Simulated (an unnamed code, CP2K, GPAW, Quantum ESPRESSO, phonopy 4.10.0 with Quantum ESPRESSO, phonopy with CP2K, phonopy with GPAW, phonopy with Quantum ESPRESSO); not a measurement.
## MoS2 (P-3m1): frozen phonons in the unit cell

Aim: the zone-centre modes of MoS2 (P-3m1) from the forces on displaced atoms, in more than one program.

Program: Quantum ESPRESSO 7.5. Level of theory: DFT LDA, scalar-relativistic, plane waves, JTH PAW pseudopotentials (first level). Results are calculated unless marked as measured.

### 1. Starting point

The structure is trigonal, space group P-3m1 (No. 164). Conventional cell: a = 3.227 Å, b = 3.227 Å, c = 6.312 Å, α = 90.00°, β = 90.00°, γ = 120.00°. Nearest to Mo lie 6 S at 2.42 Å. Nearest to S lie 3 Mo at 2.42 Å. Farther neighbours and most contacts between anions are not listed.

### 2. A first look

A cheap run with smearing and empty bands tells whether the crystal has a gap, which sets the smearing width and the k meshes later on.

This step: DFT LDA, scalar-relativistic, plane waves, PAW; PAW set soft_1 (unnamed code).

input.yaml

```yaml
crystal:
  lattice:
    - [3.2274645616, 0.0, 0.0]
    - [-1.6137322808, 2.7950663001, 0.0]
    - [0.0, 0.0, 6.31247342]
  atoms:
    - { symbol: Mo, position: [0.0, 0.0, 0.5] }
    - { symbol: S, position: [0.33333333, 0.66666667, 0.25531932] }
    - { symbol: S, position: [0.66666667, 0.33333333, 0.74468068] }
kpoints:
  mp_grid: { grid: [6, 6, 4] }
hamiltonian:
  xc: lda
  pseudopotentials: { kind: paw, paw: { folder: soft_1 }, xc_functional: pbe }
scf:
  occupations: { method: gaussian, width: 0.1 }
output:
  forces: true
  stress: true
  eigenvalues: true
```

Started as:

```
$ dft run input.yaml --threads 4 --pin off --max-ram 9216MiB --backend cpu --events-out ev --progress --plain --runs-dir out
```

Numbers of over 12 decimals in the logs are rounded to 6 here.

The log of the run:

```text
Engine: dft, aarch64-unknown-linux-gnu
Pseudopotentials: kind: paw
Pseudopotential: Mo, paw, valence charge 14, recommended cutoff 420 eV (normal), soft_1/Mo.paw
Pseudopotential: S, paw, valence charge 6, recommended cutoff 420 eV (normal), soft_1/S.paw
Functional definition: SPW92
  exchange = slater_x
  correlation = pw_c
Crystal: 3 atoms, lattice volume = 56.945 Å³
Basis set: ecut = 420 eV, 1137 PW (Γ)
Bands: 17, of which v1, the nominal top of the filled ones, is band 13 counted from 1 (12 counted from 0)
Symmetry: 12 space group operations
Space group: P-3m1 (ITA 164), of the structure as read, at distance tolerance 3.8e-5 Å
k-points: 24 of 144
Non-local potential: Mo, projectors of the file, l = 0: 3, l = 1: 2, l = 2: 2, l = 3: 1
Non-local potential: S, projectors of the file, l = 0: 2, l = 1: 2, l = 2: 1
PAW form: soft (Blöchl's): semilocal exchange-correlation on the pseudo side does not see the compensation charge
[...]
E_ewald      = -1553.281402
  E_core_change = 0.779211  (= ΣΔE_core)
  E_smearing   = -0.001533  (= −TS)
  E_closure    = 0.000000  (closes the sum)
  Σ components = -6584.007124   (vs F -6584.007124, Δ=0.00e0)
--- Forces (eV/Å), atoms counted from 1 ---
  atom   1  Mo     0.00000000     0.00000000     0.00000000
  atom   2  S     -0.00000000     0.00000000     0.20601776
  atom   3  S      0.00000000     0.00000000    -0.20601776
  max |Σ_I F_I| component: 5.55e-17 eV/Å
--- Stress (GPa, compression-positive) ---
       -6.912546       0.000000      -0.000000
        0.000000      -6.912546      -0.000000
        0.000000      -0.000000      -3.908291
  P = ⅓ Tr σ = -5.9111 GPa (-59.111 kbar)
--- Band table (eV; the first three rows and the last of 24) ---
  k-point 0: bands = [... 9 lower, 8.0755, 8.7589, 8.8858, 8.8858, 9.5928, 9.5928, 13.0630, 13.0630]
  k-point 1: bands = [... 9 lower, 7.0372, 8.8826, 8.8826, 9.4690, 9.5582, 9.5582, 13.1428, 13.1428]
  k-point 2: bands = [... 9 lower, 6.2509, 8.8795, 8.8795, 9.5244, 9.5244, 9.8027, 13.2232, 13.2232]
  k-point 23: bands = [... 9 lower, 6.0940, 6.0940, 6.1007, 10.1972, 10.1972, 10.4604, 13.4466, 13.4466]
[key lines of the parts left out:]
SCF converged after 7 iterations
Free energy (F): -6584.007124 eV
Fermi energy:    9.777476 eV
```

Wall time 0.6 s (4 threads of Arm Neoverse V1, shared host); peak memory 0.3 GiB; 1.7 s of CPU time.

Numbers from this step:

```yaml
pressure: -5.911 GPa
volume_per_atom: 18.98 Å³
gap_on_the_k_mesh: 0 eV
```

No gap opens on this mesh, so smearing is kept; the start stands at -5.9 GPa.

### 3. Relaxing the cell, Quantum ESPRESSO LDA

A level has its own equilibrium cell, which is sought here; levels that aren't relaxed below take the first one's cell. Plane waves with JTH PAW potentials: the basis doesn't move with the atoms and converges with the cutoff.

This step: DFT LDA, scalar-relativistic, plane waves, JTH PAW pseudopotentials (Quantum ESPRESSO 7.5).

relax.py

```python
import os
import numpy as np
from ase.io import read, write
from ase.calculators.espresso import Espresso, EspressoProfile
from ase.constraints import FixSymmetry
from ase.optimize import BFGS
from ase.filters import FrechetCellFilter

def calculator(label):
    return Espresso(profile=EspressoProfile(command='mpirun -n 4 pw.x -nk 4', pseudo_dir=os.path.abspath('pseudo')), directory=label,
                    pseudopotentials={'Mo': 'Mo.upf', 'S': 'S.upf'}, kpts=(15, 15, 8),
                    input_data=dict(ecutwfc=54.0, ecutrho=270.0, occupations='smearing', smearing='fd', degauss=0.00735, conv_thr=1e-10,
                                    mixing_beta=0.7, electron_maxstep=200, tprnfor=True, tstress=True, disk_io='none'))

atoms = read('POSCAR')
atoms.set_constraint(FixSymmetry(atoms, symprec=1e-3))
atoms.calc = calculator('relax')
opt = BFGS(FrechetCellFilter(atoms), trajectory='relax.traj')
if not opt.run(fmax=0.002, steps=80):
    raise RuntimeError('relaxation not converged')
print('cell', atoms.cell.cellpar().round(4), 'volume per atom', round(atoms.get_volume() / len(atoms), 4))
```

POSCAR

```
Mo S 
 1.0000000000000000
     3.2274645616000002    0.0000000000000000    0.0000000000000000
    -1.6137322808000001    2.7950663000999998    0.0000000000000000
     0.0000000000000000    0.0000000000000000    6.3124734199999999
 Mo  S  
   1   2
Direct
  0.0000000000000000  0.0000000000000000  0.4999999999999999
  0.3333333300000000  0.6666666700000000  0.2553193200000000
  0.6666666700000000  0.3333333300000000  0.7446806799999999
```

Started as:

```
$ python relax.py
```

The log of the run:

```text
[banners, grids, parts of the stress and lines that vanish by symmetry left out]
[clock times left out]
Step          Energy          fmax
BFGS:    0    -6575.254037        0.813263
BFGS:    1    -6575.273440        0.647041
BFGS:    2    -6575.304395        0.507832
BFGS:    3    -6575.313507        0.510304
[...]
BFGS:   13    -6575.368720        0.002135
BFGS:   14    -6575.368717        0.000099
cell [  3.1445   3.1445   5.7686  90.      90.     120.    ] volume per atom 16.4661
```

Relaxation path:

```
step  energy less that of the first step (eV)  largest force (eV/Å)  volume (Å³)
   1                                   0.0000                0.1624        56.94
   2                                  -0.0194                0.0167        56.38
   3                                  -0.0504                0.5118        54.58
   4                                  -0.0595                0.5144        54.13
   5                                  -0.0898                0.1642        52.07
   6                                  -0.0914                0.0756        52.30
   7                                  -0.0919                0.0221        52.37
   8                                  -0.0927                0.0184        52.38
   9                                  -0.0950                0.1010        52.26
  10                                  -0.0997                0.2001        51.76
  11                                  -0.1071                0.2793        50.56
  12                                  -0.1116                0.2166        49.62
  13                                  -0.1143                0.0694        49.41
  14                                  -0.1147                0.0023        49.41
  15                                  -0.1147                0.0001        49.40
```

```
conventional cell, symmetrised  before  after   change
                         a (Å)   3.227  3.145   -2.6 %
                         b (Å)   3.227  3.145   -2.6 %
                         c (Å)   6.312  5.769   -8.6 %
              volume (Å³/atom)   18.98  16.47  -13.3 %
```

The atoms that moved most (Å, as changes of fractional coordinates times the final cell):

```
atom     dx     dy      dz  length
  S2  0.000  0.000  -0.154   0.154
  S3  0.000  0.000   0.154   0.154
```

The relaxed structure:

```cif
data_structure
_symmetry_space_group_name_H-M 'P 1'
_symmetry_Int_Tables_number 1
_cell_length_a 3.1445
_cell_length_b 3.1445
_cell_length_c 5.7686
_cell_angle_alpha 90.000
_cell_angle_beta 90.000
_cell_angle_gamma 120.000
_cell_volume 49.40
loop_
_atom_site_label
_atom_site_type_symbol
_atom_site_fract_x
_atom_site_fract_y
_atom_site_fract_z
_atom_site_occupancy
Mo1 Mo 0.00000 0.00000 0.50000 1
S2 S 0.33333 0.66667 0.22868 1
S3 S 0.66667 0.33333 0.77132 1
```

Worked out from the results:

```
volume per atom : 16.47 Å³
```

The cutoff is raised for this step, since the stress converges more slowly than the forces and a low one would shrink the cell.

### 4. Forces on displaced atoms, Quantum ESPRESSO LDA (own cell)

At the zone centre all cells move alike, so single atoms of the unit cell are moved, by 0.02 Å along the few directions that symmetry leaves unlike.

forces.py

```python
import os
import numpy as np
from ase.io import read, write
from ase.calculators.espresso import Espresso, EspressoProfile
from glob import glob

def calculator(label):
    return Espresso(profile=EspressoProfile(command='mpirun -n 4 pw.x -nk 4', pseudo_dir=os.path.abspath('pseudo')), directory=label,
                    pseudopotentials={'Mo': 'Mo.upf', 'S': 'S.upf'}, kpts=(15, 15, 8),
                    input_data=dict(ecutwfc=40.0, ecutrho=200.0, occupations='smearing', smearing='fd', degauss=0.00735, conv_thr=1e-10,
                                    mixing_beta=0.7, electron_maxstep=200, tprnfor=True, tstress=False, disk_io='none'))

forces = []
for name in sorted(glob('POSCAR-*')):
    atoms = read(name, format='vasp')
    atoms.calc = calculator(name.replace('POSCAR', 'disp'))
    forces.append(atoms.get_forces())
    print(name, 'energy', round(atoms.get_potential_energy(), 6), 'eV  largest force', round(float(abs(forces[-1]).max()), 5), 'eV/A', flush=True)
np.save('forces.npy', np.array(forces))
```

POSCAR

```
Mo S 
 1.0000000000000000
     3.1445305023238443    0.0000000000000000    0.0000000000000000
    -1.5722652761619218    2.7232432835537344    0.0000000000000000
     0.0000000000000000    0.0000000000000000    5.7685870999999995
 Mo  S  
   1   2
Direct
  0.0000000000000000  0.0000000000000000  0.5000000000000000
  0.3333333333333334  0.6666666666666667  0.2286800000000000
  0.6666666666666665  0.3333333333333334  0.7713199999999999
```

displace.py

```python
import phonopy
from phonopy.interface.calculator import read_crystal_structure, write_supercells_with_displacements

cell, info = read_crystal_structure('POSCAR', interface_mode='vasp')
ph = phonopy.Phonopy(cell, supercell_matrix=[1, 1, 1], primitive_matrix='P')
ph.generate_displacements(distance=0.02)
write_supercells_with_displacements('vasp', ph.supercell, ph.supercells_with_displacements)
ph.save('phonopy_disp.yaml')
print(len(ph.supercells_with_displacements), 'displaced supercells of', len(ph.supercell), 'atoms')
```

Started as:

```
$ python displace.py
$ python forces.py
```

The log of the run:

```text
POSCAR-001 energy -6575.35361 eV  largest force 0.3999 eV/A
POSCAR-002 energy -6575.35484 eV  largest force 0.26159 eV/A
POSCAR-003 energy -6575.355068 eV  largest force 0.2425 eV/A
```

The largest force components lie between 0.24 and 0.40 eV/Å. The forces are taken at 40 Ry, well under the cutoff of the relaxation, so they carry a larger basis error.

### 5. Force constants by phonopy, Quantum ESPRESSO LDA (own cell)

Forces over shifts give the constants, symmetry fills in the rest, and the drift of the forces is removed so that the acoustic modes vanish at Γ.

phonons.py

```python
import numpy as np
import phonopy

ph = phonopy.load('phonopy_disp.yaml', produce_fc=False, is_nac=False)
f = np.load('forces.npy')
ph.forces = f - f.mean(axis=1, keepdims=True)
ph.produce_force_constants()
ph.symmetrize_force_constants()
ph.run_qpoints([[0, 0, 0]])
print('THz', np.round(ph.qpoints.frequencies[0], 3))
ph.set_irreps([0, 0, 0], degeneracy_tolerance=0.05)
ph.show_irreps()
```

Started as:

```
$ python phonons.py
```

The log of the run:

```text
THz [-0.     0.     0.     6.744  6.744  8.171  8.171 11.489 12.033]

-------------------------------
  Irreducible representations
-------------------------------
q-point: [0. 0. 0.]
Point group: -3m
Point group at q-point: -3m

Original rotation matrices:

     1         2         3         4         5         6
 --------  --------  --------  --------  --------  --------
  1  0  0  -1  0  0   0 -1  0   0  1  0  -1  1  0   1 -1  0
  0  1  0   0 -1  0   1 -1  0  -1  1  0  -1  0  0   1  0  0
  0  0  1   0  0 -1   0  0  1   0  0 -1   0  0  1   0  0 -1

     7         8         9        10        11        12
 --------  --------  --------  --------  --------  --------
  0  1  0   0 -1  0   1 -1  0  -1  1  0  -1  0  0   1  0  0
  1  0  0  -1  0  0   0 -1  0   0  1  0  -1  1  0   1 -1  0
  0  0 -1   0  0  1   0  0 -1   0  0  1   0  0 -1   0  0  1

Transformation matrix:

 1.000  0.000  0.000
 0.000  1.000  0.000
 0.000  0.000  1.000

Rotation matrices after transformation matrix:

     E         i        C3        S6        C3        S6
 --------  --------  --------  --------  --------  --------
  1  0  0  -1  0  0   0 -1  0   0  1  0  -1  1  0   1 -1  0
  0  1  0   0 -1  0   1 -1  0  -1  1  0  -1  0  0   1  0  0
  0  0  1   0  0 -1   0  0  1   0  0 -1   0  0  1   0  0 -1

    C2'       sgd       C2'       sgd       C2'       sgd
 --------  --------  --------  --------  --------  --------
  0  1  0   0 -1  0   1 -1  0  -1  1  0  -1  0  0   1  0  0
  1  0  0  -1  0  0   0 -1  0   0  1  0  -1  1  0   1 -1  0
  0  0 -1   0  0  1   0  0 -1   0  0  1   0  0 -1   0  0  1

Character table:

  1 (  -0.000): Not found. Try adjusting tolerance value in IRREPS.
    ( 3,   0.0) ( 3, 180.0) ( 0,   0.0) ( 0,   0.0) ( 0,   0.0) ( 0,   0.0)
    ( 1, 180.0) ( 1,   0.0) ( 1, 180.0) ( 1,   0.0) ( 1, 180.0) ( 1,   0.0)

  4 (   6.744): Eu
    ( 2,   0.0) ( 2, 180.0) ( 1, 180.0) ( 1,   0.0) ( 1, 180.0) ( 1,   0.0)
    ( 0,   0.0) ( 0,   0.0) ( 0,   0.0) ( 0,   0.0) ( 0,   0.0) ( 0,   0.0)

  6 (   8.171): Eg
    ( 2,   0.0) ( 2,   0.0) ( 1, 180.0) ( 1, 180.0) ( 1, 180.0) ( 1, 180.0)
    ( 0,   0.0) ( 0,   0.0) ( 0,   0.0) ( 0,   0.0) ( 0,   0.0) ( 0,   0.0)

  8 (  11.489): A1g
    ( 1,   0.0) ( 1,   0.0) ( 1,   0.0) ( 1,   0.0) ( 1,   0.0) ( 1,   0.0)
    ( 1,   0.0) ( 1,   0.0) ( 1,   0.0) ( 1,   0.0) ( 1,   0.0) ( 1,   0.0)

  9 (  12.033): A2u
    ( 1,   0.0) ( 1, 180.0) ( 1,   0.0) ( 1, 180.0) ( 1,   0.0) ( 1, 180.0)
    ( 1, 180.0) ( 1,   0.0) ( 1, 180.0) ( 1,   0.0) ( 1, 180.0) ( 1,   0.0)
```

Worked out from the results:

- highest optical zone-centre mode (no LO-TO term): 401.4 cm⁻¹
- lowest optical zone-centre mode: 224.9 cm⁻¹

No LO-TO term; unit eigenvectors of the mass-weighted matrix. The modes at Γ (shares of kinetic energy by element, %):

```
mode  frequency (cm⁻¹)  Mo %  S %
   1               0.0    60   40
   2               0.0    60   40
   3               0.0    60   40
   4             224.9    40   60
   5             224.9    40   60
   6             272.6     0  100
   7             272.6     0  100
   8             383.2     0  100
   9             401.4    40   60
```

Displacements in mode 5 (224.9 cm⁻¹), the largest set to 1:
```
Mo1 -0.16  0.67  0.00
S2   0.24 -1.00  0.00
S3   0.24 -1.00  0.00
```

Displacements in mode 7 (272.6 cm⁻¹), the largest set to 1:
```
Mo1  0.00  0.00  0.00
S2  -0.29  1.00  0.00
S3   0.29 -1.00  0.00
```

The lowest optical mode at Γ lies at 225 cm⁻¹.

### 6. Relaxing the cell, GPAW LDA

A level has its own equilibrium cell, which is sought here; levels that aren't relaxed below take the first one's cell. Plane waves don't move with the atoms and converge with the cutoff; the PAW setups add fixed atomic parts.

This step: DFT LDA, scalar-relativistic, plane waves, GPAW PAW setups (GPAW 26.7.0).

relax.py

```python
import os
import numpy as np
from ase.io import read, write
from gpaw import GPAW, PW, FermiDirac
from ase.constraints import FixSymmetry
from ase.optimize import BFGS
from ase.filters import FrechetCellFilter

def calculator(label):
    return GPAW(mode=PW(650), xc='LDA', kpts={'size': (15, 15, 8), 'gamma': True}, occupations=FermiDirac(0.1),
                convergence={'forces': 1e-4, 'density': 1e-7}, maxiter=200, txt=label + '.txt')

atoms = read('POSCAR')
atoms.set_constraint(FixSymmetry(atoms, symprec=1e-3))
atoms.calc = calculator('relax')
opt = BFGS(FrechetCellFilter(atoms), trajectory='relax.traj')
if not opt.run(fmax=0.002, steps=80):
    raise RuntimeError('relaxation not converged')
print('cell', atoms.cell.cellpar().round(4), 'volume per atom', round(atoms.get_volume() / len(atoms), 4))
```

POSCAR is that of step 4.

Started as:

```
$ mpirun -n 4 gpaw python relax.py
```

The log of the run:

```text
[clock times left out]
Step          Energy          fmax
BFGS:    0      -24.073464        0.058584
BFGS:    1      -24.073576        0.034275
BFGS:    2      -24.073608        0.008821
BFGS:    3      -24.073608        0.008875
BFGS:    4      -24.073594        0.002549
BFGS:    5      -24.073593        0.002955
[...]
BFGS:    9      -24.073584        0.006189
BFGS:   10      -24.073577        0.003302
BFGS:   11      -24.073575        0.000873
cell [  3.142    3.142    5.7554  90.      90.     120.    ] volume per atom 16.4024
cell [  3.142    3.142    5.7554  90.      90.     120.    ] volume per atom 16.4024
cell [  3.142    3.142    5.7554  90.      90.     120.    ] volume per atom 16.4024
cell [  3.142    3.142    5.7554  90.      90.     120.    ] volume per atom 16.4024
```

Step by step:

```
step  energy less that of the first step (eV)  largest force (eV/Å)  volume (Å³)
   1                                   0.0000                0.0457        49.40
   2                                  -0.0001                0.0226        49.36
   3                                  -0.0001                0.0088        49.31
   4                                  -0.0001                0.0089        49.30
   5                                  -0.0001                0.0026        49.25
   6                                  -0.0001                0.0011        49.25
   7                                  -0.0001                0.0004        49.25
   8                                  -0.0001                0.0022        49.24
   9                                  -0.0001                0.0044        49.24
  10                                  -0.0001                0.0052        49.22
  11                                  -0.0001                0.0033        49.21
  12                                  -0.0001                0.0009        49.21
```

```
conventional cell, symmetrised  before  after  change
                         a (Å)   3.145  3.142  -0.1 %
                         b (Å)   3.145  3.142  -0.1 %
                         c (Å)   5.769  5.755  -0.2 %
              volume (Å³/atom)   16.47  16.40  -0.4 %
```

The relaxed structure:

```cif
data_structure
_symmetry_space_group_name_H-M 'P 1'
_symmetry_Int_Tables_number 1
_cell_length_a 3.1420
_cell_length_b 3.1420
_cell_length_c 5.7554
_cell_angle_alpha 90.000
_cell_angle_beta 90.000
_cell_angle_gamma 120.000
_cell_volume 49.21
loop_
_atom_site_label
_atom_site_type_symbol
_atom_site_fract_x
_atom_site_fract_y
_atom_site_fract_z
_atom_site_occupancy
Mo1 Mo 0.00000 0.00000 0.50000 1
S2 S 0.33333 0.66667 0.22841 1
S3 S 0.66667 0.33333 0.77159 1
```

Worked out from the results:

| Quantity | Value |
| --- | --- |
| volume per atom | 16.40 Å³ |

Its volume is 0.4 % below that of the first level. The cutoff is raised for this step, since the stress converges more slowly than the forces and a low one would shrink the cell.

### 7. Forces on displaced atoms, GPAW LDA (own cell)

forces.py

```python
import os
import numpy as np
from ase.io import read, write
from gpaw import GPAW, PW, FermiDirac
from glob import glob
from ase.parallel import parprint, world

def calculator(label):
    return GPAW(mode=PW(600), xc='LDA', kpts={'size': (15, 15, 8), 'gamma': True}, occupations=FermiDirac(0.1),
                convergence={'forces': 1e-4, 'density': 1e-7}, maxiter=200, txt=label + '.txt')

forces = []
for name in sorted(glob('POSCAR-*')):
    atoms = read(name, format='vasp')
    atoms.calc = calculator(name.replace('POSCAR', 'disp'))
    forces.append(atoms.get_forces())
    parprint(name, 'energy', round(atoms.get_potential_energy(), 6), 'eV  largest force', round(float(abs(forces[-1]).max()), 5), 'eV/A', flush=True)
if world.rank == 0:
    np.save('forces.npy', np.array(forces))
```

POSCAR

```
Mo S 
 1.0000000000000000
     3.1420251754447839    0.0000000000000000    0.0000000000000000
    -1.5710125877223919    2.7210736212654405    0.0000000000000000
     0.0000000000000000    0.0000000000000000    5.7554391999999996
 Mo  S  
   1   2
Direct
  0.0000000000000000  0.0000000000000000  0.5000000000000000
  0.3333333333333333  0.6666666666666666  0.2284059000000000
  0.6666666666666666  0.3333333333333333  0.7715941000000001
```

displace.py is that of step 4.

Started as:

```
$ python displace.py
$ mpirun -n 4 gpaw python forces.py
```

The log of the run:

```text
POSCAR-001 energy -24.045628 eV  largest force 0.39446 eV/A
POSCAR-002 energy -24.046968 eV  largest force 0.25474 eV/A
POSCAR-003 energy -24.046879 eV  largest force 0.24627 eV/A
```

Worked out from the results:

* net force left over, by displaced cell: 0, 0, 0 eV/Å

The largest force components lie between 0.25 and 0.39 eV/Å.

(Continued in part 2 of 2.)

[Host names and launcher messages were left out of these logs when they were recorded.]

[Logs are printed without paths, hosts, clocks, repeated set-up lines and the standing remarks that a program may print on its own settings, such as how far it seeks lower states.]

[Hosts, paths, dates, database ids (printed as entryN), source tags and the programs' standing remarks are cut or masked in the printed files.]
